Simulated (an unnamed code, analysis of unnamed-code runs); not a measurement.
**Charge state +1 of V_Cl in SrCl2 (Fm-3m)**

Wanted: the geometry of V_Cl at charge +1 in SrCl2 (Fm-3m), and the states that it brings. We take a cell of 48 host atoms with 1 Cl taken out.

Program: the unnamed code. Level of theory: plane-wave PAW DFT, LDA; relaxation and single points of a defect supercell at fixed charge in a uniform background. Results are calculated unless marked as measured.

## 1. Set-up

The cell holds 47 atoms: 16 Sr and 31 Cl. Cell: a = 11.781 Å, b = 11.781 Å, c = 11.781 Å, α = 109.5°, β = 109.5°, γ = 109.5°. It derives from SrCl2 (space group Fm-3m). Nearest the centre at fractional (0.500, 0.500, 0.250): Sr7 at 2.95 Å, Sr10 at 2.95 Å, Sr16 at 2.95 Å, Sr11 at 2.95 Å, Cl41 at 3.40 Å, Cl43 at 3.40 Å, Cl37 at 3.40 Å, Cl38 at 3.40 Å. The cell carries charge +1.

The host's dielectric constants go in as inputs: 3.02 for the electrons alone, 7.80 with the ions, from a response run on this crystal (DFPT, PBEsol) at that run's own cell.

The cell's shortest repeat is 11.8 Å.

## 2. Relaxation, LDA

Random displacements of about 0.05 Å break the site symmetry at the start, so that the relaxation can reach a distorted minimum if there is one. Forces are taken at the zone centre alone. The cell holds 1 electron fewer than the neutral one, with a uniform background that keeps it neutral on the whole.

Input file qp1.relax_smeared/input.yaml:

```yaml
crystal:
  lattice:
    - [-6.80191776, 6.80191776, 6.80191776]
    - [6.80191776, -6.80191776, 6.80191776]
    - [6.80191776, 6.80191776, -6.80191776]
  atoms:
    - { symbol: Sr, position: [0.0, 0.0, 0.0] }
    - { symbol: Sr, position: [0.0, 0.25, 0.75] }
    - { symbol: Sr, position: [0.0, 0.5, 0.5] }
    - { symbol: Sr, position: [0.0, 0.75, 0.25] }
    - { symbol: Sr, position: [0.25, 0.0, 0.75] }
    - { symbol: Sr, position: [0.25, 0.25, 0.5] }
    - { symbol: Sr, position: [0.25, 0.5, 0.25] }
    - { symbol: Sr, position: [0.25, 0.75, 0.0] }
    - { symbol: Sr, position: [0.5, 0.0, 0.5] }
    - { symbol: Sr, position: [0.5, 0.25, 0.25] }
    - { symbol: Sr, position: [0.5, 0.5, 0.0] }
    - { symbol: Sr, position: [0.5, 0.75, 0.75] }
    - { symbol: Sr, position: [0.75, 0.0, 0.25] }
    - { symbol: Sr, position: [0.75, 0.25, 0.0] }
    - { symbol: Sr, position: [0.75, 0.5, 0.75] }
    - { symbol: Sr, position: [0.75, 0.75, 0.5] }
    - { symbol: Cl, position: [0.0, 0.0, 0.25] }
    - { symbol: Cl, position: [0.0, 0.25, 0.0] }
    - { symbol: Cl, position: [0.0, 0.5, 0.75] }
    - { symbol: Cl, position: [0.0, 0.75, 0.5] }
    - { symbol: Cl, position: [0.25, 0.0, 0.0] }
    - { symbol: Cl, position: [0.25, 0.25, 0.75] }
    - { symbol: Cl, position: [0.25, 0.5, 0.5] }
    - { symbol: Cl, position: [0.25, 0.75, 0.25] }
    - { symbol: Cl, position: [0.5, 0.0, 0.75] }
    - { symbol: Cl, position: [0.5, 0.25, 0.5] }
    - { symbol: Cl, position: [0.5, 0.5, 0.25] }
    - { symbol: Cl, position: [0.5, 0.75, 0.0] }
    - { symbol: Cl, position: [0.75, 0.0, 0.5] }
    - { symbol: Cl, position: [0.75, 0.25, 0.25] }
    - { symbol: Cl, position: [0.75, 0.5, 0.0] }
    - { symbol: Cl, position: [0.75, 0.75, 0.75] }
    - { symbol: Cl, position: [0.0, 0.0, 0.75] }
    - { symbol: Cl, position: [0.0, 0.25, 0.5] }
    - { symbol: Cl, position: [0.0, 0.5, 0.25] }
    - { symbol: Cl, position: [0.0, 0.75, 0.0] }
    - { symbol: Cl, position: [0.25, 0.0, 0.5] }
    - { symbol: Cl, position: [0.25, 0.25, 0.25] }
    - { symbol: Cl, position: [0.25, 0.5, 0.0] }
    - { symbol: Cl, position: [0.25, 0.75, 0.75] }
    - { symbol: Cl, position: [0.5, 0.0, 0.25] }
    - { symbol: Cl, position: [0.5, 0.25, 0.0] }
    - { symbol: Cl, position: [0.5, 0.5, 0.75] }
    - { symbol: Cl, position: [0.5, 0.75, 0.5] }
    - { symbol: Cl, position: [0.75, 0.0, 0.0] }
    - { symbol: Cl, position: [0.75, 0.25, 0.75] }
    - { symbol: Cl, position: [0.75, 0.5, 0.5] }
    - { symbol: Cl, position: [0.75, 0.75, 0.25] }
  supercell: [1, 1, 1]
  defects: [{ vacancy: 26 }]
total_charge: 1
basis:
  ecutwfc: 420
  xc_grid: 2
hamiltonian:
  xc: lda
kpoints:
  mp_grid: { grid: [1, 1, 1] }
scf:
  occupations: { method: fermi_dirac, width: 0.01 }
  max_iter: 100
output:
  forces: true
  charged_corrections: { epsilon: 3.02, static_epsilon: 7.8 }
relax:
  f_tol: 0.01
  max_steps: 80
  random_displacement: { amplitude: 0.05, seed: 7 }
checkpoint:
  write: "../qp1.relax_smeared.run"
  compress: false
  write_wavefunctions: true
  write_every: 100000
```

The run is started by

```bash
> dft run input.yaml --threads 4 --pin off --max-ram 7536MiB --backend cpu --events-out ev --progress --plain --runs-dir out
```

Numbers of over 12 decimals in the logs are rounded to 6 here.

Log:

```text
[... repeated set-up lines and file paths are left out, and long positions are rounded to six places ...]
Engine: dft, x86_64-unknown-linux-gnu
Pseudopotentials: kind: paw
Pseudopotential: Sr, paw, valence charge 10, recommended cutoff 420 eV (normal), Sr.paw
Pseudopotential: Cl, paw, valence charge 7, recommended cutoff 420 eV (normal), Cl.paw
Functional definition: SPW92
  exchange = slater_x
  correlation = pw_c
Crystal: 47 atoms, lattice volume = 1258.792 Å³
Basis set: ecut = 420 eV, 24643 PW (Γ), exchange–correlation on 160×160×160 points (8 copies of the dense FFT grid, shifted against one another)
Bands: 235, of which v1, the nominal top of the filled ones, is band 188 counted from 1 (187 counted from 0)
Symmetry: 1 space group operations
k-points: 1
Non-local potential: Sr, projectors of the file, l = 0: 3, l = 1: 2, l = 2: 2
Non-local potential: Cl, projectors of the file, l = 0: 2, l = 1: 2, l = 2: 2
PAW form: soft (Blöchl's): semilocal exchange-correlation on the pseudo side does not see the compensation charge
PAW frozen core: Sr, regenerated for the run's functional, and the local potential with it (the file was generated under x = pbe(κ = 0.804, μ = 0.219515), c = pbe(β = 0.066725))
PAW frozen core: Cl, regenerated for the run's functional, and the local potential with it (the file was generated under x = pbe(κ = 0.804, μ = 0.219515), c = pbe(β = 0.066725))
PAW one-centre angular grid: Sr, 110 points (default); XC on 64 Gauss nodes
PAW one-centre angular grid: Cl, 110 points (default); XC on 64 Gauss nodes
Initial density: superposition of atomic densities (neutral atoms scaled as one to the charged cell's electrons: chi_scale 0, normalization atom), corrected by the library's trained network
Initial wavefunctions: pseudopotential atomic-orbital guess
Functional: x = slater, c = lda
SCF iter   1: F=—  HF=-87599.701047 eV  |F-HF|=—  |Δ(HF+E_count)|=         —  Δρ=6.02e-3  dr2=5.37e-1  ethr=1.77e-3  ⟨swp⟩=15.0  Hψ=1491  notcnv=0
preconditioner: auto → Resta (q_TF=auto, 2.231 Å⁻¹)  ε∞=3.1  [insulator: Δε(μ)=3.441 eV  Ē_g=13.535 eV  σ=0.010 eV  W_gap=1.00  n_scr=224 (ndim 8)  ℏωp=19.4 eV  f_vac=0.079  D(μ)=0.00/eV (n_scr^D=0)  ε∞_Penn≈3.1]
SCF iter   2: F=—  HF=-87599.583264 eV  |F-HF|=—  |Δ(HF+E_count)|=   1.18e-1  Δρ=3.10e-3  dr2=1.50e-1  ethr=1.43e-4  ⟨swp⟩=3.0  Hψ=370  notcnv=0  defer=43
SCF iter   3: F=—  HF=-87599.545596 eV  |F-HF|=—  |Δ(HF+E_count)|=   3.77e-2  Δρ=5.31e-4  dr2=9.29e-3  ethr=3.99e-5  ⟨swp⟩=4.0  Hψ=375  notcnv=0  defer=43
SCF iter   4: F=—  HF=-87599.546821 eV  |F-HF|=—  |Δ(HF+E_count)|=   1.23e-3  Δρ=1.66e-4  dr2=8.94e-4  ethr=2.47e-6  ⟨swp⟩=3.0  Hψ=367  notcnv=0  defer=43
SCF iter   5: F=—  HF=-87599.548942 eV  |F-HF|=—  |Δ(HF+E_count)|=   2.12e-3  Δρ=5.13e-5  dr2=8.27e-5  ethr=2.38e-7  ⟨swp⟩=3.0  Hψ=407  notcnv=0  defer=43
SCF iter   6: F=—  HF=-87599.549006 eV  |F-HF|=—  |Δ(HF+E_count)|=   6.40e-5  Δρ=1.73e-5  dr2=5.10e-6  ethr=2.20e-8  ⟨swp⟩=2.0  Hψ=365  notcnv=0  defer=43
SCF iter   7: F=-87599.549006 eV  HF=-87599.549006 eV  |F-HF|=6.48e-8  |Δ(HF+E_count)|=   8.69e-8  Δρ=4.30e-6  dr2=3.08e-7  ethr=6.65e-10  ⟨swp⟩=4.0  Hψ=803  notcnv=0
SCF 1 converged in 7 iterations: F = -87599.549006 eV  dr2 = 3.08e-7
  greatest PAW one-centre occupation: 0.986 electrons in one spin orbital (limit 2), on the Sr atom at site 13 (counted from 0), in its partial waves of l = 0
relax step   1: F+E_penalty+E_count = -87599.54900587 eV  Δ(F+E_penalty+E_count) = +0.000e0 eV  max|allowed force component| = 8.419e-1 eV/Å  Δτ_max = 0.0000 Å  (7 SCF iters, dr2 threshold 2.50e-6 eV, accepted)
[... the SCF cycles and remarks between the steps are left out from here to the last step ...]
relax step   2: F+E_penalty+E_count = -87600.42016442 eV  Δ(F+E_penalty+E_count) = -8.712e-1 eV  max|allowed force component| = 3.016e-1 eV/Å  Δτ_max = 0.1949 Å  (6 SCF iters, dr2 threshold 4.43e-5 eV, accepted)
relax step   3: F+E_penalty+E_count = -87600.70797190 eV  Δ(F+E_penalty+E_count) = -2.878e-1 eV  max|allowed force component| = 5.377e-2 eV/Å  Δτ_max = 0.1732 Å  (6 SCF iters, dr2 threshold 5.68e-6 eV, accepted)
relax step   4: F+E_penalty+E_count = -87600.71509094 eV  Δ(F+E_penalty+E_count) = -7.119e-3 eV  max|allowed force component| = 4.257e-3 eV/Å  Δτ_max = 0.0335 Å  (6 SCF iters, dr2 threshold 1.81e-7 eV, accepted)
iter 1 solved again at ethr=1.58e-11 eV; its pass at ethr=3.10e-3 eV (dr2=5.94e-8 eV) is discarded
SCF iter   1: F=—  HF=-87600.715091 eV  |F-HF|=—  |Δ(HF+E_count)|=         —  Δρ=1.45e-6  dr2=5.88e-8  ethr=1.58e-11  ⟨swp⟩=1.0  Hψ=655  notcnv=0  defer=43
SCF iter   2: F=-87600.715091 eV  HF=-87600.715091 eV  |F-HF|=1.27e-8  |Δ(HF+E_count)|=   5.76e-9  Δρ=6.80e-7  dr2=1.79e-8  ethr=1.56e-11  ⟨swp⟩=3.0  Hψ=599  notcnv=0
SCF 5 converged in 2 iterations: F = -87600.715091 eV  dr2 = 1.79e-8
relax step   5: F+E_penalty+E_count = -87600.71509095 eV  Δ(F+E_penalty+E_count) = -1.509e-8 eV  max|allowed force component| = 4.290e-3 eV/Å  Δτ_max = 0.0000 Å  (2 SCF iters, accepted)
NSCF: frozen V_eff on 1 k-points
the band table was solved once a step of the walk had ended and its energy, with any forces and stress, was formed, with the checks that follow a solve (1160 applications of the Hamiltonian). They found nothing against the state; [...]
SCF converged after 2 iterations
Free energy (F): -87600.715091 eV
Harris-Foulkes:  -87600.715091 eV  (|F-HF|=1.27e-8)
Internal energy: -87600.715091 eV  (E = F + TS)
E sigma→0 (E₀):  -87600.715091 eV
Fermi energy:    5.847899 eV
--- Per-component energies (eV) ---
  E_band       = -2211.411659
  E_kinetic    = 8943.357768
  E_local      = -18515.792891  (includes V_loc(G=0)·N_el)
  E_nonlocal   = 4232.631520
  E_hartree    = 5070.739698
  E_xc         = -6042.571742
  E_vxc        = -6372.439239  (∫ρ·V_xc dr)
  E_paw        = -60937.906048  (= ΣΔE_a)
  E_vpaw       = -640.654973  (= ΣTr[D̂ρ^β])
  E_aug_tail   = 0.003051  (compensation charges beyond the density's cutoff)
  E_ewald      = -20361.787857
  E_core_change = 10.611411  (= ΣΔE_core)
  E_smearing   = -0.000000  (= −TS)
  E_closure    = -0.000000  (closes the sum)
  E_deformation_potential = 12.261371  (in the stress; not in F)
  Σ components = -87600.715091   (vs F -87600.715091, Δ=0.00e0)
--- Forces (eV/Å), atoms counted from 1 ---
  atom   1  Sr     0.00048190     0.00089350    -0.00038827
  atom   2  Sr     0.00055827    -0.00035715     0.00091784
  [... 4 atoms left out ...]
  atom   7  Sr     0.00395964    -0.00411052    -0.00393315
  [... 2 atoms left out ...]
  atom  10  Sr    -0.00371091     0.00410893    -0.00398904
  atom  11  Sr    -0.00406820    -0.00428981     0.00421155
  [... 4 atoms left out ...]
  atom  16  Sr     0.00393523     0.00398138     0.00387590
  [... 20 atoms left out ...]
  atom  37  Cl     0.00012069    -0.00007965     0.00139004
  atom  38  Cl    -0.00012862     0.00157129    -0.00023924
  [... 2 atoms left out ...]
  atom  41  Cl     0.00210792    -0.00032023    -0.00018447
  [... 1 atom left out ...]
  atom  43  Cl    -0.00183635    -0.00004498     0.00003275
  [... 2 atoms left out ...]
  atom  46  Cl     0.00019978    -0.00116545     0.00007561
  atom  47  Cl    -0.00009783    -0.00014955    -0.00227085
  max |Σ_I F_I| component: 3.80e-6 eV/Å
--- Charged-cell corrections in eV (Makov–Payne, q = +1.000 e, ε = 7.800) ---
  F (periodic)     = -87600.715091  (uncorrected; the corrections below are reported, never added to it)
  E_corr1          = +0.246931  (monopole, q²α_M/2εL)
  F Makov-Payne    = -87600.468160  (F + E_corr1; no measured alignment; for a localised charge, not one spread in a band: unchecked)
  no potential alignment in this run, which stands beside a crystal: run the host's input off dft write-host-input, and read the two finished runs by dft place-levels (neither reads a slab, a wire or a sheet, whose cell leaves a vacuum)
--- Band table (eV) ---
  k-point 0: bands = ["-29.0257", "-29.0212", "-29.0212", "-29.0211", [... 227 left out ...] "10.7666", "10.7668", "10.7672", "10.7814"]
--- Relaxed structure (5 steps of the walk, 5 accepted, 0 SCFs on fresh bases) ---
  F+E_penalty+E_count = -87600.71509095 eV   max|allowed force component| = 4.290e-3 eV/Å
  atoms:
    - { symbol: Sr, position: [0.004072, 0.004897, 0.005269] }
    - { symbol: Sr, position: [0.004078, 0.255574, 0.754621] }
    [... 4 atoms left out ...]
    - { symbol: Sr, position: [0.226942, 0.499978, 0.249697] }
    [... 2 atoms left out ...]
    - { symbol: Sr, position: [0.499152, 0.227718, 0.249652] }
    - { symbol: Sr, position: [0.499183, 0.499974, -0.022493] }
    [... 4 atoms left out ...]
    - { symbol: Sr, position: [0.771372, 0.772195, 0.521890] }
    [... 20 atoms left out ...]
    - { symbol: Cl, position: [0.268712, 0.269510, 0.249680] }
    - { symbol: Cl, position: [0.268701, 0.499998, 0.019234] }
    [... 2 atoms left out ...]
    - { symbol: Cl, position: [0.499196, 0.269465, 0.019191] }
    [... 1 atom left out ...]
    - { symbol: Cl, position: [0.499159, 0.730458, 0.480162] }
    [... 2 atoms left out ...]
    - { symbol: Cl, position: [0.729597, 0.499955, 0.480097] }
    - { symbol: Cl, position: [0.729696, 0.730502, 0.249702] }
```

It took 29 s on 4 threads of Intel Xeon Platinum 8488C (Sapphire Rapids), shared host; peak memory 1.3 GiB.

Step by step:

| step | energy less that of the first step (eV) | largest force component (eV/Å) |
| --- | --- | --- |
| 1 | 0.0000 | 0.8419 |
| 2 | -0.8712 | 0.3016 |
| 3 | -1.1590 | 0.0538 |
| 4 | -1.1661 | 0.0043 |
| 5 | -1.1661 | 0.0043 |

The atoms that moved most (Å, from the sites as typed, ahead of the random displacement, the mean shift of all atoms taken out):

```
atom      dx      dy      dz  length
Cl46   0.000  -0.266   0.000   0.266
Cl37   0.000   0.000   0.266   0.266
Cl38   0.000   0.266   0.000   0.266
Cl43  -0.265   0.000   0.000   0.265
Cl41   0.265   0.000   0.000   0.265
Cl47   0.000   0.000  -0.265   0.265
Sr10  -0.152   0.151  -0.151   0.262
 Sr7   0.151  -0.151  -0.151   0.262
```

The largest force component ends at 0.0043 eV/Å, within the tolerance of 0.01 eV/Å. The energy fell by 1.17 eV, counted from the randomly displaced start.

The atoms nearest to the centre after the run:

| atom | distance (Å) |
| --- | --- |
| Cl46 | 3.127 |
| Cl47 | 3.132 |
| Cl41 | 3.133 |
| Cl37 | 3.139 |
| Cl43 | 3.139 |
| Cl38 | 3.143 |
| Sr16 | 3.202 |
| Sr10 | 3.203 |
| Sr11 | 3.207 |
| Sr7 | 3.216 |

(Continued in part 2 of 2.)

[Logs are printed without paths, hosts, clocks, repeated set-up lines and the standing remarks that a program may print on its own settings, such as how far it seeks lower states.]

[Hosts, paths, dates, database ids (printed as entryN), source tags and the programs' standing remarks are cut or masked in the printed files.]

[A defect's name tells the site on which it was built; relaxed atoms can leave that site.]

[For some hosts the program warned that the k-mesh of the response run may be too coarse for force constants and the static dielectric constant; such warnings are not shown here.]
